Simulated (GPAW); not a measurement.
# RbCl (Fm-3m): dielectric function, part 2 of 2

Wanted: the dielectric function of RbCl (Fm-3m), with cost.

GPAW 26.7.0; PBE and many-body steps on it, plane waves.

So far. Step 4 (ALDA response): The static value is 2.31. Step 5 (RPA response, local-field cutoff (8×8×8 mesh, 94 bands …): The static value is 2.24.

### Step 5. RPA response, local-field cutoff (8×8×8 mesh, 94 bands, screening to 15 eV, broadening 0.2 eV) (continued)

Level of this step: linear response, RPA, on PBE, plane waves, PAW (GPAW).

The ε₂ has structure finer than the step of the table below, so its rows give means over 1 eV, whole bins alone (the curve runs from 0 to 39.8 eV). Peaks (eV: height): xx, no local fields 8.0: 2.75, 10.0: 3.50, 15.4: 2.90, 17.8: 2.42; xx, local fields 8.0: 1.84, 10.2: 2.49, 17.0: 1.74, 20.2: 1.47.

RPA, broadening 0.2 eV. Table of ε₂ by photon energy; means over each step:

| photon energy (eV) | xx, no local fields | xx, local fields |
| --- | --- | --- |
| 1 | 0.00702 | 0.00511 |
| 2 | 0.0156 | 0.0114 |
| 3 | 0.0287 | 0.0211 |
| 4 | 0.0576 | 0.0435 |
| 5 | 0.255 | 0.216 |
| 6 | 0.808 | 0.634 |
| 7 | 1.84 | 1.19 |
| 8 | 2.45 | 1.63 |
| 9 | 1.72 | 1.08 |
| 10 | 3.09 | 2.12 |
| 11 | 1.98 | 2.07 |
| 12 | 0.959 | 0.963 |
| 13 | 1.00 | 0.752 |
| 14 | 1.04 | 0.633 |
| 15 | 2.25 | 0.711 |
| 16 | 2.06 | 1.23 |
| 17 | 1.50 | 1.56 |
| 18 | 2.15 | 1.24 |
| 19 | 1.50 | 1.17 |
| 20 | 1.30 | 1.28 |
| 21 | 0.771 | 1.05 |
| 22 | 0.510 | 0.937 |
| 23 | 0.427 | 0.767 |
| 24 | 0.316 | 0.718 |
| 25 | 0.186 | 0.527 |
| 26 | 0.174 | 0.390 |
| 27 | 0.225 | 0.315 |
| 28 | 0.211 | 0.326 |
| 29 | 0.143 | 0.335 |
| 30 | 0.111 | 0.243 |
| 31 | 0.104 | 0.238 |
| 32 | 0.0769 | 0.188 |
| 33 | 0.0756 | 0.176 |
| 34 | 0.0517 | 0.166 |
| 35 | 0.0352 | 0.0938 |
| 36 | 0.0373 | 0.0831 |
| 37 | 0.0368 | 0.0700 |
| 38 | 0.0414 | 0.0771 |
| 39 | 0.0345 | 0.0693 |

### Step 6. RPA response, fewer bands (8×8×8 mesh, 13 bands, screening to 50 eV, broadening 0.2 eV)

Contents of run.py:

```python
import json
import numpy as np
from gpaw.mpi import world
from gpaw.response.df import DielectricFunction

df = DielectricFunction('full.gpw',
    ecut=50,
    nbands=13,
    eta=0.2,
    frequencies={'type': 'nonlinear', 'domega0': 0.05, 'omega2': 10.0},
    intraband=False,
    txt='df.txt')
res = {'optical': {}, 'eels': []}
for d in 'x':
    y0, y = df.get_dielectric_function(direction=d, xc='RPA', filename=None)
    res['optical'][d] = [y0.real, y0.imag, y.real, y.imag]
res['w'] = df.get_frequencies()
for q_c in []:
    res['eels'].append(df.get_eels_spectrum(q_c=q_c, xc='RPA', filename=None))

if world.rank == 0:
    with open('result.json', 'w') as f:
        json.dump(res, f, default=lambda x: x.tolist())
```

On the command line:

```sh
$ mpirun -n 4 gpaw python run.py
```

Numbers of over 12 decimals in the logs are rounded to 6 here.

The program printed:

```text
Using integrator: PointIntegrator
NonLinearFrequencyDescriptor(from 0.000 to 35.685 eV, 289 points)
Nonperiodic BCs:  [False False False]
Using integrator: PointIntegrator
NonLinearFrequencyDescriptor(from 0.000 to 35.685 eV, 289 points)
Nonperiodic BCs:  [False False False]

Calculating chi0 body with:
    Ground state adapter containing:
    Number of spins: 1
    Number of kpoints: 512
    Number of irreducible kpoints: 29
    Number of completely occupied states: 8
    Number of partially occupied states: 8
    Occupied states memory: 1.6875 M / cpu

[...]
Ground state adapter containing:
    Number of spins: 1
    Number of kpoints: 512
    Number of irreducible kpoints: 29
    Number of completely occupied states: 8
    Number of partially occupied states: 8
    Occupied states memory: 1.6875 M / cpu

    Linear response parametrization:
    Number of frequency points: 289
    Planewave cutoff: 50.0
    Number of bands: 13
    Number of planewaves: 59
    Broadening (eta): 0.2
Integrating chi0 head and wings.

Symmetries of q_c:
    Direct symmetries (Uq -> q): 48
    Indirect symmetries (TUq -> q): 0
In total 48 allowed symmetries.

  [... matrices ...]
29 groups of equivalent kpoints. 94.3359375% reduction.

Integral kind: spectral function wings
```

It took 4.3 s on 4 MPI ranks of Arm Neoverse V1, shared host; peak memory 0.98 GiB; 17 s of CPU time.

Numbers from this step:

```
ε at zero frequency           : 1.986
the same without local fields : 2.118
```

### Step 7. RPA response, scissors (8×8×8 mesh, 94 bands, screening to 50 eV, broadening 0.2 eV)

Edit run.py of step 6 so:

```diff
@@ -7,3 +7,3 @@
     ecut=50,
-    nbands=13,
+    nbands=94,
     eta=0.2,
@@ -11,2 +11,3 @@
     intraband=False,
+    eshift=1.0,
     txt='df.txt')
```

On the command line:

```sh
$ mpirun -n 4 gpaw python run.py
```

The program printed:

```text
Using integrator: PointIntegrator
NonLinearFrequencyDescriptor(from 0.000 to 89.204 eV, 381 points)
Nonperiodic BCs:  [False False False]
Using integrator: PointIntegrator
NonLinearFrequencyDescriptor(from 0.000 to 89.204 eV, 381 points)
Nonperiodic BCs:  [False False False]

Calculating chi0 body with:
    Ground state adapter containing:
    Number of spins: 1
    Number of kpoints: 512
    Number of irreducible kpoints: 29
    Number of completely occupied states: 8
    Number of partially occupied states: 8
    Occupied states memory: 1.6875 M / cpu

[...]
Ground state adapter containing:
    Number of spins: 1
    Number of kpoints: 512
    Number of irreducible kpoints: 29
    Number of completely occupied states: 8
    Number of partially occupied states: 8
    Occupied states memory: 1.6875 M / cpu

    Linear response parametrization:
    Number of frequency points: 381
    Planewave cutoff: 50.0
    Number of bands: 94
    Number of planewaves: 59
    Broadening (eta): 0.2
Integrating chi0 head and wings.

Symmetries of q_c:
    Direct symmetries (Uq -> q): 48
    Indirect symmetries (TUq -> q): 0
In total 48 allowed symmetries.

  [... matrices ...]
29 groups of equivalent kpoints. 94.3359375% reduction.

Integral kind: spectral function wings
```

Run time: 7.6 s. Hardware: 4 MPI ranks; peak memory 1.1 GiB.

Numbers from this step:

| Quantity | Value |
| --- | --- |
| ε at zero frequency | 2.093 |
| the same without local fields | 2.447 |

The static value is 2.09.

### Step 8. RPA response, more bands than the file holds (8×8×8 mesh, 282 bands, screening to 30 eV, broadening 0.2 eV)

Edit run.py of step 7 so:

```diff
@@ -6,4 +6,4 @@
 df = DielectricFunction('full.gpw',
-    ecut=50,
-    nbands=94,
+    ecut=30,
+    nbands=282,
     eta=0.2,
@@ -11,3 +11,2 @@
     intraband=False,
-    eshift=1.0,
     txt='df.txt')
```

On the command line:

```sh
$ mpirun -n 4 gpaw python run.py
```

The program printed:

```text

--- the script ended with ---
AssertionError: (282, 109)
```

Elapsed: 12 s, on 4 MPI ranks; peak memory 0.57 GiB.

The run stopped with an error after 12 s.

The fault put into this input: more bands than the file holds.

### Step 9. The runs together

Times are wall times on 4 MPI ranks of Arm Neoverse V1, shared host, good to a factor of about two.

| run | ε(0) | without local fields | time |
| --- | --- | --- | --- |
| RPA response | 2.18 | 2.58 | 36 s |
| ALDA response | 2.31 | 2.58 | 12 s |
| RPA response, local-field cutoff (8×8×8 mesh, 94 bands, screening to 15 eV, broadening 0.2 eV) | 2.24 | 2.58 | 10 s |
| RPA response, fewer bands (8×8×8 mesh, 13 bands, screening to 50 eV, broadening 0.2 eV) | 1.99 | 2.12 | 4.3 s |
| RPA response, scissors (8×8×8 mesh, 94 bands, screening to 50 eV, broadening 0.2 eV) | 2.09 | 2.45 | 7.6 s |

### Step 10. Summary of results

```yaml
rpa_response: ε(0) 2.18
alda_response: ε(0) 2.31
rpa_response_local_field_cutoff_8x8x8_mesh_94_bands_screening_to_15_ev_broadening_0p2_ev: ε(0) 2.24
rpa_response_fewer_bands_8x8x8_mesh_13_bands_screening_to_50_ev_broadening_0p2_ev: ε(0) 1.99
rpa_response_scissors_8x8x8_mesh_94_bands_screening_to_50_ev_broadening_0p2_ev: ε(0) 2.09
```

In the optical limit the electronic ε(0) is 2.18, against 2.58 without local fields. ALDA response: ε(0) = 2.31. RPA response, local-field cutoff (8×8×8 mesh, 94 bands, screening to 15 eV, broadening 0.2 eV): ε(0) = 2.24. RPA response, fewer bands (8×8×8 mesh, 13 bands, screening to 50 eV, broadening 0.2 eV): ε(0) = 1.99. RPA response, scissors (8×8×8 mesh, 94 bands, screening to 50 eV, broadening 0.2 eV): ε(0) = 2.09. ε(0) converges slowly with a Γ-centred mesh, and this one is not shown settled. Unless a shift is named, the levels are those of the density functional, and only a kernel with a long-range part can bind an exciton.

[Paths, hosts, dates, memory and timing lines, banners, echoed tables and standing remarks are left out of the program output.]

[Logs are printed without paths, hosts, clocks, repeated set-up lines and the standing remarks that a program may print on its own settings, such as how far it seeks lower states.]

[Runs of the session that timed out or met a known fault of the program may be left out.]

[Hosts, paths, dates, database ids (printed as entryN), source tags and the programs' standing remarks are cut or masked in the printed files.]
